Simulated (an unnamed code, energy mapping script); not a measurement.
# Spin model of MnS2 monolayer from collinear orders, part 2 of 2

Wanted: the magnetic order of MnS2 monolayer, its couplings and an estimate of its ordering temperature, by PBE+U (5 eV).

PBE with U = 5 eV on Mn d, ortho-atomic projectors; plane waves, U on orthogonalised atomic orbitals unless named otherwise, collinear spin, no spin–orbit coupling.

So far. Step 4 (Run 2 (compensated +−; cell A, 6 atoms)): The run ends antiferromagnetic, 100.30 meV a magnetic atom above the parallel order of its cell (energies taken at zero occupation width, not the printed F). Step 5 (Parallel start in cell B (9 atoms)): The run ends ferromagnetic. For each magnetic atom its energy differs from the parallel run of the first cell by 1.75 meV, an error that one common reference would have brought in.

## (6) Uncompensated ++− start in cell B (9 atoms)

This order reverses 4 of the 6 neighbours at 3.36 Å, 0 of the 6 neighbours at 5.82 Å and 4 of the 6 neighbours at 6.72 Å, counted for an average magnetic atom.

The input, input.yaml:

```yaml
crystal:
  lattice:
    - [0.0, 5.82342824, 0.0]
    - [-5.043236793, 8.73514236, 0.0]
    - [0.0, 0.0, 17.614128]
  atoms:
    - { symbol: Mn, position: [0.0, 0.0, 0.5], spin: 4.5 }
    - { symbol: Mn, position: [0.0, 0.333333333, 0.5], spin: 4.5 }
    - { symbol: Mn, position: [0.0, 0.666666667, 0.5], spin: -4.5 }
    - { symbol: S, position: [0.333333333, 0.0, 0.574205] }
    - { symbol: S, position: [0.333333333, 0.333333334, 0.574205] }
    - { symbol: S, position: [0.333333333, 0.666666667, 0.574205] }
    - { symbol: S, position: [0.666666667, 0.666666666, 0.425795] }
    - { symbol: S, position: [0.666666667, 0.0, 0.425795] }
    - { symbol: S, position: [0.666666667, 0.333333333, 0.425795] }
magnetization:
  spin_polarized: true
kpoints:
  mp_grid: { grid: [8, 8, 1] }
hamiltonian:
  xc: pbe
  hubbard:
    sites:
      - { species: Mn, l: d, u_eff: 5.0 }
      - { site: 0, l: d, u_eff: 5.0, starting_ns: [{ spin: up, occupation_matrix: mn1_major }, { spin: down, occupation_matrix: mn1_minor }] }
      - { site: 1, l: d, u_eff: 5.0, starting_ns: [{ spin: up, occupation_matrix: mn1_major }, { spin: down, occupation_matrix: mn1_minor }] }
      - { site: 2, l: d, u_eff: 5.0, starting_ns: [{ spin: up, occupation_matrix: mn1_minor }, { spin: down, occupation_matrix: mn1_major }] }
    projectors: ortho-atomic
    occupation_matrices:
      mn1_major:
        matrix:
          - [0.992, 0.0, 0.0, 0.0, 0.0]
          - [0.0, 0.873, 0.0, 0.0, -0.083]
          - [0.0, 0.0, 0.873, -0.083, 0.0]
          - [0.0, 0.0, -0.083, 0.936, 0.0]
          - [0.0, -0.083, 0.0, 0.0, 0.936]
      mn1_minor:
        matrix:
          - [0.055, 0.0, 0.0, 0.0, 0.0]
          - [0.0, 0.234, 0.0, 0.0, 0.125]
          - [0.0, 0.0, 0.234, 0.125, 0.0]
          - [0.0, 0.0, 0.125, 0.15, 0.0]
          - [0.0, 0.125, 0.0, 0.0, 0.15]
scf:
  occupations: { method: fermi_dirac, width: 0.05 }
output:
  eigenvalues: true
```

The run is started by

```bash
$ dft run input.yaml --threads 4 --pin off --max-ram 8192MiB --backend cpu --events-out ev --progress --plain --runs-dir out
```

Numbers of over 12 decimals in the logs are rounded to 6 here.

Log:

```text
[...]
Crystal: 9 atoms, lattice volume = 517.308 Å³
Basis set: ecut = 420 eV, 10127 PW (Γ)
Bands: 57, of which v1, the nominal top of the filled ones, is band 41 counted from 1 (40 counted from 0)
Symmetry: 12 space group operations
[...]
k-points: 10 of 64
[...]
Starting moments: Σ|m| = 13.5 μB on 3 of 9 sites
[...]
k-point 1 ↑: bands = [... 37 lower, -3.6841, -3.6200, -2.4880, -1.7432, -1.5329, -1.0509, -0.9709, -0.4194, ... 12 higher]
  k-point 2 ↑: bands = [... 37 lower, -3.5131, -3.1622, -2.4561, -2.2798, -1.9249, -1.1456, -0.8417, -0.5341, ... 12 higher]
  k-point 9 ↓: bands = [... 37 lower, -2.6434, -2.6064, -0.7799, -0.7259, 1.0349, 1.3321, 1.3326, 1.5127, ... 12 higher]
Occupation matrices written to <dir>
[key lines of the parts left out:]
SCF converged after 16 iterations
Magnetization: 3.0010 μB (42.0005 up, 38.9995 down)
Free energy (F): -17105.186125 eV
Fermi energy:    -1.335560 eV
```

The job ended after 7.4 s (4 threads of AMD EPYC 9R45, shared host; peak memory 1.6 GiB; 27 s of CPU time).

The run ends ferrimagnetic, 77.13 meV a magnetic atom above the parallel order of its cell (energies taken at zero occupation width, not the printed F).

## (7) Parallel start in cell C (9 atoms)

A new cell needs its own zero of energy.

This run holds the same structure in another cell (a 5.823 → 3.362 Å, γ 30.0 → 120.0°).

The input, input.yaml:

```yaml
crystal:
  lattice:
    - [3.362157862, 0.0, 0.0]
    - [-5.043236793, 8.73514236, 0.0]
    - [0.0, 0.0, 17.614128]
  atoms:
    - { symbol: Mn, position: [0.0, 0.0, 0.5], spin: 4.5 }
    - { symbol: Mn, position: [0.0, 0.333333333, 0.5], spin: 4.5 }
    - { symbol: Mn, position: [0.0, 0.666666667, 0.5], spin: 4.5 }
    - { symbol: S, position: [0.333333333, 0.222222222, 0.574205] }
    - { symbol: S, position: [0.333333333, 0.555555556, 0.574205] }
    - { symbol: S, position: [0.333333333, 0.888888889, 0.574205] }
    - { symbol: S, position: [0.666666667, 0.111111111, 0.425795] }
    - { symbol: S, position: [0.666666667, 0.444444444, 0.425795] }
    - { symbol: S, position: [0.666666667, 0.777777778, 0.425795] }
magnetization:
  spin_polarized: true
kpoints:
  mp_grid: { grid: [9, 3, 1] }
hamiltonian:
  xc: pbe
  hubbard:
    sites:
      - { species: Mn, l: d, u_eff: 5.0 }
      - { site: 0, l: d, u_eff: 5.0, starting_ns: [{ spin: up, occupation_matrix: mn1_major }, { spin: down, occupation_matrix: mn1_minor }] }
      - { site: 1, l: d, u_eff: 5.0, starting_ns: [{ spin: up, occupation_matrix: mn1_major }, { spin: down, occupation_matrix: mn1_minor }] }
      - { site: 2, l: d, u_eff: 5.0, starting_ns: [{ spin: up, occupation_matrix: mn1_major }, { spin: down, occupation_matrix: mn1_minor }] }
    projectors: ortho-atomic
    occupation_matrices:
      mn1_major:
        matrix:
          - [0.992, 0.0, 0.0, 0.0, 0.0]
          - [0.0, 0.873, 0.0, 0.0, -0.083]
          - [0.0, 0.0, 0.873, -0.083, 0.0]
          - [0.0, 0.0, -0.083, 0.936, 0.0]
          - [0.0, -0.083, 0.0, 0.0, 0.936]
      mn1_minor:
        matrix:
          - [0.055, 0.0, 0.0, 0.0, 0.0]
          - [0.0, 0.234, 0.0, 0.0, 0.125]
          - [0.0, 0.0, 0.234, 0.125, 0.0]
          - [0.0, 0.0, 0.125, 0.15, 0.0]
          - [0.0, 0.125, 0.0, 0.0, 0.15]
scf:
  occupations: { method: fermi_dirac, width: 0.05 }
output:
  eigenvalues: true
```

Log:

```text
[...]
Crystal: 9 atoms, lattice volume = 517.308 Å³
Basis set: ecut = 420 eV, 10135 PW (Γ)
Bands: 57, of which v1, the nominal top of the filled ones, is band 41 counted from 1 (40 counted from 0)
Symmetry: 12 space group operations
[...]
k-points: 10 of 27
[...]
Starting moments: Σ|m| = 13.5 μB on 3 of 9 sites
[...]
k-point 1 ↑: bands = [... 37 lower, -3.2784, -3.1453, -3.0782, -2.2648, -2.1264, -1.9679, -1.8685, -1.4403, ... 12 higher]
  k-point 2 ↑: bands = [... 37 lower, -3.6014, -3.4376, -3.0313, -2.9041, -2.2648, -2.2051, -1.8685, -1.4403, ... 12 higher]
  k-point 9 ↓: bands = [... 37 lower, 0.9009, 1.0721, 1.3529, 1.3529, 1.5046, 1.7248, 1.8792, 1.8792, ... 12 higher]
Occupation matrices written to <dir>
[key lines of the parts left out:]
SCF converged after 13 iterations
Magnetization: 9.0004 μB (45.0002 up, 35.9998 down)
Free energy (F): -17105.420243 eV
Fermi energy:    -1.323516 eV
```

Elapsed: 5.5 s, on 4 threads; peak memory 1.4 GiB; 20 s of CPU time.

The run ends ferromagnetic. For each magnetic atom its energy differs from the parallel run of the first cell by 3.08 meV, an error that one common reference would have brought in.

## (8) Uncompensated ++− start in cell C (9 atoms)

This order reverses 2.67 of the 6 neighbours at 3.36 Å, 4 of the 6 neighbours at 5.82 Å and 2.67 of the 6 neighbours at 6.72 Å, counted for an average magnetic atom.

Edit input.yaml of step 7 so:

```diff
@@ -8,3 +8,3 @@
     - { symbol: Mn, position: [0.0, 0.333333333, 0.5], spin: 4.5 }
-    - { symbol: Mn, position: [0.0, 0.666666667, 0.5], spin: 4.5 }
+    - { symbol: Mn, position: [0.0, 0.666666667, 0.5], spin: -4.5 }
     - { symbol: S, position: [0.333333333, 0.222222222, 0.574205] }
@@ -26,3 +26,3 @@
       - { site: 1, l: d, u_eff: 5.0, starting_ns: [{ spin: up, occupation_matrix: mn1_major }, { spin: down, occupation_matrix: mn1_minor }] }
-      - { site: 2, l: d, u_eff: 5.0, starting_ns: [{ spin: up, occupation_matrix: mn1_major }, { spin: down, occupation_matrix: mn1_minor }] }
+      - { site: 2, l: d, u_eff: 5.0, starting_ns: [{ spin: up, occupation_matrix: mn1_minor }, { spin: down, occupation_matrix: mn1_major }] }
     projectors: ortho-atomic
```

Log:

```text
[...]
Crystal: 9 atoms, lattice volume = 517.308 Å³
Basis set: ecut = 420 eV, 10135 PW (Γ)
Bands: 57, of which v1, the nominal top of the filled ones, is band 41 counted from 1 (40 counted from 0)
Symmetry: 4 space group operations
[...]
k-points: 10 of 27
[...]
Starting moments: Σ|m| = 13.5 μB on 3 of 9 sites
[...]
k-point 1 ↑: bands = [... 37 lower, -2.3804, -2.2087, -2.1932, -2.0770, -1.6382, -1.0194, -0.4947, -0.1975, ... 12 higher]
  k-point 2 ↑: bands = [... 37 lower, -2.8560, -2.3928, -2.3593, -2.0820, -1.6228, -0.8547, -0.6215, -0.5441, ... 12 higher]
  k-point 9 ↓: bands = [... 37 lower, -3.4097, -2.8970, -0.8418, -0.6567, 1.0781, 1.1817, 1.2580, 1.4267, ... 12 higher]
Occupation matrices written to <dir>
[key lines of the parts left out:]
SCF converged after 18 iterations
Magnetization: 3.0024 μB (42.0012 up, 38.9988 down)
Free energy (F): -17105.239105 eV
Fermi energy:    -1.333762 eV
```

Wall time 7.3 s (4 threads); peak memory 1.5 GiB; 27 s of CPU time.

The run ends ferrimagnetic, 58.69 meV a magnetic atom above the parallel order of its cell (energies taken at zero occupation width, not the printed F).

## (9) Order 7: parallel, cell D of 12 atoms

The parallel order again, as the reference for this cell.

The input, input.yaml:

```yaml
crystal:
  lattice:
    - [3.362157862, 0.0, 0.0]
    - [-6.724315724, 11.64685648, 0.0]
    - [0.0, 0.0, 17.614128]
  atoms:
    - { symbol: Mn, position: [0.0, 0.0, 0.5], spin: 4.5 }
    - { symbol: Mn, position: [0.0, 0.25, 0.5], spin: 4.5 }
    - { symbol: Mn, position: [0.0, 0.5, 0.5], spin: 4.5 }
    - { symbol: Mn, position: [0.0, 0.75, 0.5], spin: 4.5 }
    - { symbol: S, position: [0.333333333, 0.166666667, 0.574205] }
    - { symbol: S, position: [0.333333333, 0.416666667, 0.574205] }
    - { symbol: S, position: [0.333333333, 0.666666667, 0.574205] }
    - { symbol: S, position: [0.333333333, 0.916666667, 0.574205] }
    - { symbol: S, position: [0.666666667, 0.083333333, 0.425795] }
    - { symbol: S, position: [0.666666667, 0.333333333, 0.425795] }
    - { symbol: S, position: [0.666666667, 0.583333333, 0.425795] }
    - { symbol: S, position: [0.666666667, 0.833333333, 0.425795] }
magnetization:
  spin_polarized: true
kpoints:
  mp_grid: { grid: [8, 2, 1] }
hamiltonian:
  xc: pbe
  hubbard:
    sites:
      - { species: Mn, l: d, u_eff: 5.0 }
      - { site: 0, l: d, u_eff: 5.0, starting_ns: [{ spin: up, occupation_matrix: mn1_major }, { spin: down, occupation_matrix: mn1_minor }] }
      - { site: 1, l: d, u_eff: 5.0, starting_ns: [{ spin: up, occupation_matrix: mn1_major }, { spin: down, occupation_matrix: mn1_minor }] }
      - { site: 2, l: d, u_eff: 5.0, starting_ns: [{ spin: up, occupation_matrix: mn1_major }, { spin: down, occupation_matrix: mn1_minor }] }
      - { site: 3, l: d, u_eff: 5.0, starting_ns: [{ spin: up, occupation_matrix: mn1_major }, { spin: down, occupation_matrix: mn1_minor }] }
    projectors: ortho-atomic
    occupation_matrices:
      mn1_major:
        matrix:
          - [0.992, 0.0, 0.0, 0.0, 0.0]
          - [0.0, 0.873, 0.0, 0.0, -0.083]
          - [0.0, 0.0, 0.873, -0.083, 0.0]
          - [0.0, 0.0, -0.083, 0.936, 0.0]
          - [0.0, -0.083, 0.0, 0.0, 0.936]
      mn1_minor:
        matrix:
          - [0.055, 0.0, 0.0, 0.0, 0.0]
          - [0.0, 0.234, 0.0, 0.0, 0.125]
          - [0.0, 0.0, 0.234, 0.125, 0.0]
          - [0.0, 0.0, 0.125, 0.15, 0.0]
          - [0.0, 0.125, 0.0, 0.0, 0.15]
scf:
  occupations: { method: fermi_dirac, width: 0.05 }
output:
  eigenvalues: true
```

Log:

```text
[...]
Crystal: 12 atoms, lattice volume = 689.744 Å³
Basis set: ecut = 420 eV, 13507 PW (Γ)
Bands: 76, of which v1, the nominal top of the filled ones, is band 54 counted from 1 (53 counted from 0)
Symmetry: 16 space group operations
[...]
k-points: 8 of 16
[...]
Starting moments: Σ|m| = 18 μB on 4 of 12 sites
[...]
k-point 1 ↑: bands = [... 50 lower, -3.0885, -3.0885, -2.8732, -2.8732, -2.2434, -2.2434, -1.9866, -1.9866, ... 18 higher]
  k-point 2 ↑: bands = [... 50 lower, -3.5434, -3.2894, -3.1464, -2.8148, -2.4502, -2.4043, -2.2434, -1.9919, ... 18 higher]
  k-point 7 ↓: bands = [... 50 lower, 0.9968, 0.9968, 1.3057, 1.3057, 1.3057, 1.3057, 1.8897, 1.8897, ... 18 higher]
Occupation matrices written to <dir>
[key lines of the parts left out:]
SCF converged after 13 iterations
Magnetization: 12.0007 μB (60.0004 up, 47.9996 down)
Free energy (F): -22807.238597 eV
Fermi energy:    -1.336656 eV
```

Elapsed: 6.3 s, on 4 threads; peak memory 2 GiB.

The run ends ferromagnetic. For each magnetic atom its energy differs from the parallel run of the first cell by 0.00 meV, an error that one common reference would have brought in.

## (10) Order 8: compensated ++−−, cell D of 12 atoms

This order reverses 2 of the 6 neighbours at 3.36 Å, 4 of the 6 neighbours at 5.82 Å and 4 of the 6 neighbours at 6.72 Å, counted for an average magnetic atom.

Edit input.yaml of step 9 so:

```diff
@@ -8,4 +8,4 @@
     - { symbol: Mn, position: [0.0, 0.25, 0.5], spin: 4.5 }
-    - { symbol: Mn, position: [0.0, 0.5, 0.5], spin: 4.5 }
-    - { symbol: Mn, position: [0.0, 0.75, 0.5], spin: 4.5 }
+    - { symbol: Mn, position: [0.0, 0.5, 0.5], spin: -4.5 }
+    - { symbol: Mn, position: [0.0, 0.75, 0.5], spin: -4.5 }
     - { symbol: S, position: [0.333333333, 0.166666667, 0.574205] }
@@ -29,4 +29,4 @@
       - { site: 1, l: d, u_eff: 5.0, starting_ns: [{ spin: up, occupation_matrix: mn1_major }, { spin: down, occupation_matrix: mn1_minor }] }
-      - { site: 2, l: d, u_eff: 5.0, starting_ns: [{ spin: up, occupation_matrix: mn1_major }, { spin: down, occupation_matrix: mn1_minor }] }
-      - { site: 3, l: d, u_eff: 5.0, starting_ns: [{ spin: up, occupation_matrix: mn1_major }, { spin: down, occupation_matrix: mn1_minor }] }
+      - { site: 2, l: d, u_eff: 5.0, starting_ns: [{ spin: up, occupation_matrix: mn1_minor }, { spin: down, occupation_matrix: mn1_major }] }
+      - { site: 3, l: d, u_eff: 5.0, starting_ns: [{ spin: up, occupation_matrix: mn1_minor }, { spin: down, occupation_matrix: mn1_major }] }
     projectors: ortho-atomic
```

Log:

```text
[...]
Crystal: 12 atoms, lattice volume = 689.744 Å³
Basis set: ecut = 420 eV, 13507 PW (Γ)
Bands: 76, of which v1, the nominal top of the filled ones, is band 54 counted from 1 (53 counted from 0)
Symmetry: 4 space group operations
[...]
k-points: 8 of 16
[...]
Starting moments: Σ|m| = 18 μB on 4 of 12 sites
[...]
k-point 1 ↑: bands = [... 50 lower, -2.2600, -2.1996, -1.7723, -1.7544, -0.6850, -0.6024, -0.1481, -0.0025, ... 18 higher]
  k-point 2 ↑: bands = [... 50 lower, -2.3550, -2.2984, -2.1174, -1.7521, -0.6958, -0.6483, -0.5981, -0.4360, ... 18 higher]
  k-point 7 ↓: bands = [... 50 lower, -3.3075, -3.3075, -3.1459, -3.1459, -0.7671, -0.7671, -0.5177, -0.5177, ... 18 higher]
Occupation matrices written to <dir>
[key lines of the parts left out:]
SCF converged after 16 iterations
Magnetization: 0.0000 μB (54.0000 up, 54.0000 down)
Free energy (F): -22807.060261 eV
Fermi energy:    -1.293818 eV
```

The job ended after 4.7 s (4 threads; peak memory 2 GiB).

The run ends antiferromagnetic, 42.62 meV a magnetic atom above the parallel order of its cell (energies taken at zero occupation width, not the printed F).

## (11) Mapping onto a Heisenberg model

Each energy difference is a sum of couplings weighted by the pairs that the order reverses. A few near shells are fitted to the differences by least squares. Energies are those extrapolated to zero occupation width, not the free energies F.

Energies from the parallel order of the same cell:

```csv
order,atoms,energy (meV a magnetic atom),moments (μB),moments kept as typed,"opposed neighbours at 3.36, 5.82, 6.72 Å"
parallel in cell A,6,0.00,3.52,yes,"0, 0, 0"
compensated +− in cell A,6,100.30,3.43,yes,"4, 4, 0"
parallel in cell B,9,0.00,3.52,yes,"0, 0, 0"
uncompensated ++− in cell B,9,77.13,3.38 to 3.45,yes,"4, 0, 4"
parallel in cell C,9,0.00,3.52,yes,"0, 0, 0"
uncompensated ++− in cell C,9,58.69,3.42 to 3.47,yes,"2.67, 4, 2.67"
parallel in cell D,12,0.00,3.52,yes,"0, 0, 0"
compensated ++−− in cell D,12,42.62,3.47,yes,"2, 4, 4"
```

The Heisenberg fit (each pair counts twice, positive J is ferromagnetic):

```csv
pair,distance (Å),neighbours,J (meV)
Mn–Mn,3.36,6,11.3
Mn–Mn,5.82,6,1.16
Mn–Mn,6.72,6,-1.65
```

Adding the shell at 8.90 Å gives 10, 0.91, -2.0 and 0.59 meV, an exact solve that tests nothing.

Limits of this fit: some orders are gapless and others have a gap.

## (12) Outcome

```json
{
 "lowest order tried": "parallel",
 "largest fitted value, Mn–Mn at 3.36 Å": "11.3 meV"
}
```

In words: Of the orders tried, MnS2 monolayer prefers parallel moments under PBE+U (5 eV). The largest fitted coupling is the Mn–Mn pair at 3.36 Å, ferromagnetic at 11 meV, across a ligand at about 92°. With 4 differences for 3 couplings the fit misses by 2.0 meV at most, a small part of the spread. In the fitted orders moments change by up to 3.8 % against the parallel run of the same cell, so their size stays put. The fit is in doubt: some orders are gapless and others have a gap. The couplings are then rough, the small ones most of all.

[Logs and program files are shortened in this print: banners, set-up blocks, solver, clock and traceback lines can be left out without a mark of their own.]

[Logs are printed without paths, hosts, clocks, repeated set-up lines and the standing remarks that a program may print on its own settings, such as how far it seeks lower states.]

[Hosts, paths, dates, database ids (printed as entryN), source tags and the programs' standing remarks are cut or masked in the printed files.]

[Where a cell is said to come from a database of computed structures, the database is the Materials Project.]
